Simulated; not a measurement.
# A ladder of settings on generalised stacking fault on (110) of BePd (80 atoms), part 3 of 4

Aim: see how far forces, energy and pressure of generalised stacking fault on (110) of BePd (80 atoms) move when the settings change, and what each change costs. A setting counts as converged where the r.m.s. difference of forces stays under 1 % of the r.m.s. force.

Kohn-Sham DFT, PBE, PAW (set soft_2), plane waves.

The cell: 40 Be and 40 Pd. The cell is under 6 Å thick along one periodic direction. The host structure and its lattice constant were typed by rule, without a check against the phase diagram.

So far. Step 6 (Accuracy high): Forces differ from the reference by 0.01 meV/Å r.m.s., 0.0023 % of their size, well within a tolerance of 1 %. Step 7 (K-mesh 5×4×2): Forces differ from the reference by 8.9 meV/Å r.m.s., 2.1 % of their size, over a tolerance of 1 %; the energy by -1.5 meV/atom and the pressure by +0.092 GPa. It took 2.5 min and 9 cycles; the reference's time can't be set against it, since the two runs asked for unlike analyses.

## Step 8: Support functions low

With localised support functions most steps grow linearly with size, though the diagonalisation grows faster unless the density matrix is cut; this run measures error and cost at this size. The level low gives here a grid of 30×48×96 points and a radius of 3.51 Å.

This step: Kohn-Sham DFT, PBE, PAW (set soft_2), localised support functions (low).

input.yaml reads:

```yaml
crystal:
  lattice:
    - [5.626, 0.0, 0.0]
    - [0.0, 7.95637, 0.0]
    - [0.93769, 0.0, 19.89091]
  atoms:
    [... the 80 atom lines of step 2 ...]
kpoints:
  mp_grid: { grid: [4, 3, 1] }
hamiltonian:
  xc: pbe
scf:
  occupations: { method: cold, width: 0.15 }
  eigensolver: { kind: { support_functions: { accuracy: low } } }
  mixing: { beta: 0.4 }
  max_iter: 150
output:
  forces: true
  stress: true
```

The run is started by

```
dft run input.yaml --threads 8 --pin off --max-ram 15872MiB --backend cpu --events-out ev --progress --plain --runs-dir out
```

Numbers of over 12 decimals in the logs are rounded to 6 here.

The program printed:

```text
[...]
Crystal: 80 atoms, lattice volume = 890.368 Å³
Basis set: ecut = 420 eV, 17397 PW (Γ), exchange–correlation on 80×120×270 points (8 copies of the dense FFT grid, shifted against one another)
Bands: 480, of which v1, the nominal top of the filled ones, is band 400 counted from 1 (399 counted from 0)
Symmetry: 1 space group operations
k-points: 7 of 12 (time reversal used)
[...]
Eigensolver: Support functions (low, 30×48×96 points, laid for a spacing of at most 0.220337 Å, radius 3.505201 Å, 1 species' potentials softened for the grid, 2 wholly corrected for its errors in the mean over positions, 2 with the egg-box correction, energy correction by stochastic trace)
[...]
SCF iter   1: F=—  HF=-282754.838935 eV  |F-HF|=—  |Δ(HF+E_count)|=         —  Δρ=2.20e-1  dr2=5.73e2  ethr=1.00e-1
[...]
SCF iter  13: F=—  HF=-282667.282086 eV  |F-HF|=—  |Δ(HF+E_count)|=   1.14e-2  S|Δr|=    0.00e0  Δρ=7.32e-6  dr2=4.04e-7  ethr=2.09e-10  κ⁻¹=3.9e-6(r=7)
SCF iter  14: F=-282667.291568 eV  HF=-282667.291568 eV  |F-HF|=1.54e-7  |Δ(HF+E_count)|=   9.48e-3  S|Δr|=    0.00e0  Δρ=5.90e-6  dr2=3.06e-7  ethr=5.05e-11
SCF 1 converged in 14 iterations: F = -282667.408541 eV  dr2 = 3.06e-7
[...]
SCF converged after 14 iterations
[...]
Free energy (F): -282667.408541 eV
[...]
Internal energy: -282667.236016 eV  (E = F + TS)
E sigma→0 (E₀):  -282667.351033 eV
Entropy (-TS):   -0.172526 eV (-2.157 meV/atom)
Fermi energy:    16.912680 eV
[...]
Σ components = -282667.408541   (vs F -282667.408541, Δ=0.00e0)
--- Forces (eV/Å), atoms counted from 1 ---
  atom   1  Be     0.51392340    -0.02887765    -1.71139919
  atom   2  Pd    -0.68662985     0.02298981     1.46330408
  atom   3  Be     0.69743896     0.09436978    -2.30030351
  atom   4  Pd    -0.53841567    -0.00068867     0.84371779
[...]
atom  80  Pd     0.67338427     0.08893248    -0.82265783
  max |Σ_I F_I| component: 1.81e-2 eV/Å
--- Stress (GPa, compression-positive) ---
        4.135619       0.002980      -2.291572
        0.002980       2.490992       0.028257
       -2.291572       0.028257       7.044398
  P = ⅓ Tr σ = 4.5570 GPa (45.570 kbar)
--- Band table (eV; the first three rows and the last of 7) ---
[...]
```

It took 74 s on 8 threads of Intel Xeon 6975P-C (Granite Rapids), shared host; peak memory 2.9 GiB; 9.4 min of CPU time.

Keys that differ from the reference: support_functions.accuracy = "low", scf.max_iter = 150 and scf.mixing.beta = 0.4.

Forces differ from the reference by 0.59 meV/Å r.m.s., 0.14 % of their size, well within a tolerance of 1 %; the energy by -1.6 meV/atom and the pressure by +0.025 GPa. It took 74 s and 14 cycles; the reference's time can't be set against it, since the two runs asked for unlike analyses.

## Step 9: Cutoff 500 eV

The basis is enlarged, to see how much basis error the reference still holds. It goes from 420 to 500 eV.

This step: Kohn-Sham DFT, PBE, PAW (set soft_2), plane waves.

input.yaml, the sections that differ from step 8:

```yaml
scf:
  occupations: { method: cold, width: 0.15 }
output:
  forces: true
  stress: true
  populations: true
  dos:
    method: { smearing: { sigma: 0.08 } }
    de: 0.1
    projected: { site_lists: { Be: [Be], Pd: [Pd] } }
  eigenvalues: true
basis:
  ecutwfc: "500 eV"
# crystal, kpoints, hamiltonian: as in step 8
```

The program printed:

```text
[...]
Crystal: 80 atoms, lattice volume = 890.368 Å³
Basis set: ecut = 500 eV, 22607 PW (Γ), exchange–correlation on 90×120×300 points (8 copies of the dense FFT grid, shifted against one another)
Bands: 480, of which v1, the nominal top of the filled ones, is band 400 counted from 1 (399 counted from 0)
Symmetry: 1 space group operations
[...]
k-points: 7 of 12 (time reversal used)
[...]
SCF iter   1: F=—  HF=-282667.391004 eV  |F-HF|=—  |Δ(HF+E_count)|=         —  Δρ=3.53e-3  dr2=3.62e-1  ethr=1.77e-3  ⟨swp⟩=5.0  Hψ=12120  notcnv=0  defer=155
[...]
SCF iter   8: F=—  HF=-282667.375366 eV  |F-HF|=—  |Δ(HF+E_count)|=   6.19e-8  S|Δr|=    0.00e0  Δρ=1.50e-6  dr2=1.28e-7  ethr=1.13e-10  ⟨swp⟩=2.0  Hψ=4251  notcnv=0  defer=152
SCF iter   9: F=-282667.375366 eV  HF=-282667.375366 eV  |F-HF|=2.15e-8  |Δ(HF+E_count)|=   4.02e-9  S|Δr|=    0.00e0  Δρ=5.19e-7  dr2=2.20e-8  ethr=1.25e-11  ⟨swp⟩=10.9  Hψ=13726  notcnv=0
SCF 1 converged in 9 iterations: F = -282667.375366 eV  dr2 = 2.20e-8
[...]
SCF converged after 9 iterations
[...]
Free energy (F): -282667.375366 eV
[...]
Internal energy: -282667.202534 eV  (E = F + TS)
E sigma→0 (E₀):  -282667.317755 eV
Entropy (-TS):   -0.172832 eV (-2.160 meV/atom)
Fermi energy:    16.911991 eV
[...]
Σ components = -282667.375366   (vs F -282667.375366, Δ=0.00e0)
--- Forces (eV/Å), atoms counted from 1 ---
  atom   1  Be     0.51456510    -0.02943604    -1.71168992
  atom   2  Pd    -0.68556945     0.02305817     1.46097502
  atom   3  Be     0.69714014     0.09445266    -2.29945960
  atom   4  Pd    -0.53876766     0.00019736     0.84329209
[...]
atom  80  Pd     0.67382518     0.08992379    -0.82289440
  max |Σ_I F_I| component: 1.16e-5 eV/Å
--- Stress (GPa, compression-positive) ---
        4.093051       0.003171      -2.292858
        0.003171       2.444239       0.028442
       -2.292858       0.028442       7.007514
  P = ⅓ Tr σ = 4.5149 GPa (45.149 kbar)
--- Band table (eV; the first three rows and the last of 7) ---
[...]
--- Löwdin populations: 80 sites ---
  site symbol       q [e]
     0     Be      1.3977
     1     Pd     17.6184
     2     Be      1.3986
[...]
79     Pd     17.6161
  spilling = 0.050076 (of n_electrons = 800.000000)
```

Run time: 58 s. Hardware: 8 threads; peak memory 9.6 GiB.

Forces differ from the reference by 0.11 meV/Å r.m.s., 0.025 % of their size, well within a tolerance of 1 %; the energy by -1.2 meV/atom.

## Step 10: Γ point alone

Dropping to Γ tests how far the cell itself samples the zone.

input.yaml, the sections that differ from step 9:

```yaml
kpoints:
  mp_grid: { grid: [1, 1, 1] }
output:
  forces: true
  stress: true
  populations: true
  dos:
    method: { smearing: { sigma: 0.1 } }
    de: 0.1
    projected: { site_lists: { Be: [Be], Pd: [Pd] } }
  eigenvalues: true
# crystal, hamiltonian, scf: as in step 9
# basis: removed
```

The program printed:

```text
[...]
Crystal: 80 atoms, lattice volume = 890.368 Å³
Basis set: ecut = 420 eV, 17397 PW (Γ), exchange–correlation on 80×108×270 points (8 copies of the dense FFT grid, shifted against one another)
Bands: 480, of which v1, the nominal top of the filled ones, is band 400 counted from 1 (399 counted from 0)
Symmetry: 1 space group operations
[...]
k-points: 1
[...]
SCF iter   1: F=—  HF=-282646.305287 eV  |F-HF|=—  |Δ(HF+E_count)|=         —  Δρ=1.90e-2  dr2=4.32e0  ethr=1.77e-3  ⟨swp⟩=5.0  Hψ=1704  notcnv=0  defer=17
[...]
SCF iter  10: F=-282645.543662 eV  HF=-282645.543662 eV  |F-HF|=1.87e-8  |Δ(HF+E_count)|=   1.61e-8  S|Δr|=    0.00e0  Δρ=1.05e-6  dr2=2.00e-8  ethr=1.25e-11  ⟨swp⟩=10.0  Hψ=2204  notcnv=0
SCF 1 converged in 10 iterations: F = -282645.543662 eV  dr2 = 2.00e-8
[...]
SCF converged after 10 iterations
[...]
Free energy (F): -282645.543662 eV
[...]
Internal energy: -282645.384051 eV  (E = F + TS)
E sigma→0 (E₀):  -282645.490459 eV
Entropy (-TS):   -0.159611 eV (-1.995 meV/atom)
Fermi energy:    16.688490 eV
[...]
--- Forces (eV/Å), atoms counted from 1 ---
  atom   1  Be     0.37425261    -0.02145310    -1.66109265
  atom   2  Pd    -0.29579562     0.03757590     0.72435994
  atom   3  Be     0.54877254     0.08818445    -2.26757380
  atom   4  Pd    -0.16919094    -0.01359649     0.21904005
  atom   5  Be     0.48781648    -0.14795648    -1.75924669
  atom   6  Pd    -0.17073421    -0.22389192     0.43868882
  atom   7  Be     0.43493833    -0.04457654    -1.91266237
  atom   8  Pd    -0.20047750    -0.14379217     0.23659287
  atom   9  Be    -0.39427991     0.05126446     1.79067582
  atom  10  Pd    -0.03407393     0.00645913    -0.20631209
  atom  11  Be    -0.39386461     0.11414753     1.69250104
  atom  12  Pd    -0.13525477    -0.08807482    -0.18907167
  atom  13  Be    -0.11082689     0.00234574     0.34746052
  atom  14  Pd     0.00725246    -0.02756951     0.07545326
[...]
atom  79  Be    -0.04627739    -0.08097711    -0.21686803
  atom  80  Pd     0.31556638     0.05820455    -0.22259528
  max |Σ_I F_I| component: 8.69e-6 eV/Å
--- Stress (GPa, compression-positive) ---
       15.055585       0.019095      -1.859308
        0.019095       0.509958       0.038085
       -1.859308       0.038085       6.501159
  P = ⅓ Tr σ = 7.3556 GPa (73.556 kbar)
--- Band table (eV) ---
[...]
--- Löwdin populations: 80 sites ---
  site symbol       q [e]
     0     Be      1.2746
     1     Pd     17.5908
     2     Be      1.2734
[...]
79     Pd     17.5888
  spilling = 0.057777 (of n_electrons = 800.000000)
```

The job ended after 4.4 s (8 threads; peak memory 1.5 GiB).

Forces differ from the reference by 162 meV/Å r.m.s., 38 % of their size, far over a tolerance of 1 %; the energy by +272 meV/atom and the pressure by +2.8 GPa. The setting is coarser than the default on purpose.

## Step 11: The ladder side by side

Each row is set against the plane-wave reference (Kohn-Sham DFT, PBE, PAW (set soft_2), plane waves; r.m.s. force component 0.428 eV/Å). Energies are set beside the reference only for runs with its functional, potentials and electron count. The program adds a Pulay correction for the finite basis to its stress, so pressure follows the cutoff otherwise than in a code without one. Times are for 8 threads of Intel Xeon 6975P-C (Granite Rapids), shared host. The reference's time includes the DOS, ELF and grids, which some other runs skip.

```
                     run  Δ force, r.m.s. (meV/Å)  share of r.m.s. force (%)  Δ energy (meV/atom)  Δ pressure (GPa)  cycles     time  host memory (GiB)
               reference                        -                          -                    -                 -       9     48 s                9.6
support functions high ¶                    0.183                     0.0427                -1.71           -0.0136      38  6.1 min                5.5
        spin polarised §                    0.014                     0.0032                    0                 0      16     99 s                9.8
           cutoff 300 eV                     4.35                       1.02                  101           -0.0085       9     32 s                7.7
           accuracy high                     0.01                     0.0023                    0                 0      11     51 s                9.2
            k-mesh 5×4×2                     8.91                       2.08                -1.46            0.0923       9  2.5 min                 11
   support functions low                    0.592                      0.138                -1.61             0.025      14     74 s                2.9
           cutoff 500 eV                    0.109                     0.0254                -1.20           -0.0171       9     58 s                9.6
           Γ point alone                      162                       37.9                  272              2.82      10    4.4 s                1.5
```

§ No starting moments were typed, so this run doesn't test for magnetism. ¶ The program warns that the support functions of this run were not fully converged.

## Step 12: The reference in detail

With the settings judged, the reference run is read for its physics.

Neighbours are counted within 2.98 Å (Be-Be), 2.72 Å (Be-Pd), 3.16 Å (Pd-Pd), cutoffs set anew for this text.

Length of the force by element and coordination:

```
element  coordination  atoms  mean length of the force (eV/Å)  spread   least   most
     Be           all     40                            0.469   0.757  0.0369   2.41
     Be            12      2                             1.92  0.0053    1.91   1.92
     Be            13      6                             1.99   0.206    1.79   2.41
     Be            14     32                           0.0929  0.0321  0.0369  0.169
     Pd           all     40                            0.352   0.428  0.0142   1.61
     Pd            13      8                             1.18   0.199   0.982   1.61
     Pd            14     32                            0.144  0.0596  0.0142  0.299
```

States in the cell by windows of 1 eV, zero at the Fermi level; the larger projections on atomic orbitals stand beside the total:

```
from (eV)  to (eV)  total  Pd d  Be s
      -18      -10    0.0   0.0   0.0
      -10       -9    2.7   0.0   2.4
       -9       -8    8.1   0.5   6.9
       -8       -7   15.0   3.6   9.4
       -7       -6   58.1  41.0  13.2
       -6       -5   93.5  83.7   3.5
       -5       -4   77.2  70.8   2.2
       -4       -3  108.0  99.3   4.5
       -3       -2   81.6  69.3   6.3
       -2       -1   21.5  11.9   4.1
       -1        0   17.4   4.7   1.5
        0        1   25.0   5.0   1.3
        1        2   21.2   2.5   1.1
        2        3   15.9   1.1   0.5
        3        4   10.9   0.5   0.5
        4        5   11.8   0.5   1.5
```

The stored curve holds about 483 of the 800 electrons; the rest, give or take the few that broadening carries across the Fermi level, lie in deeper levels below its range.

The levels nearest the highest filled one (over half full), pooled over k-points and spins:

```
level less the highest filled one (eV)  occupation
                                -0.006        1.08
                               -0.0042        1.06
                                -0.003        1.05
                                -0.003        1.05
                               -0.0025        1.05
                                     0        1.02
                                0.0025       0.997
                                0.0075       0.948
                                0.0119       0.906
                                0.0195       0.835
                                0.0217       0.815
                                0.0217       0.814
```

ELF in the ca plane at fractional y = 0.000, with atoms of Be and Pd within 0.2 Å of it. It is the smooth field of the valence electrons, not physical close to the nuclei.

Ten even steps from '0' (0.00) to '9' (0.52), each cell a mean:
```
35654345740027654457400176444575003764445772
03756765773257545457610276444574002765445740
04879998577776689865764775676567325754545761
26889579557765797995677756999857777658986676
67679789557764895895577647957955776479789567
66447997567776699985677757978955776479679557
65434555663257567656754775799757777569998567
55544445740027644457500376455567225755765675
14754545761027644457500176544574002764445761
03878986675467567656732575554576103764445750
05889799557875699985677766898657547756765673
47789589547764796795577657979956777569998577
77569998457875797895577647957955776489589557
65435775575576589975777766999856777579799557
66443445750037644456721575576567557658997577
```
Columns run along c (16.0 Å, from fractional 0.00 to 0.80 of the cell), rows up along a (5.6 Å). Atoms in or near the plane, at fractional coordinates: Pd at (0.10, 0.23), Be at (0.00, 0.33), Pd at (0.10, 0.73), Be at (0.20, 0.97), Pd at (0.30, 0.20), Be at (0.20, 0.46), Pd at (0.30, 0.70), Be at (0.40, 0.93), Pd at (0.50, 0.17), Be at (0.40, 0.43), Pd at (0.50, 0.66), Be at (0.60, 0.90), Pd at (0.70, 0.13), Be at (0.60, 0.40) and more.

[end of part 3 of 4]

[Logs are printed without paths, hosts, clocks, repeated set-up lines and the standing remarks that a program may print on its own settings, such as how far it seeks lower states.]

[Hosts, paths, dates, database ids (printed as entryN), source tags and the programs' standing remarks are cut or masked in the printed files.]
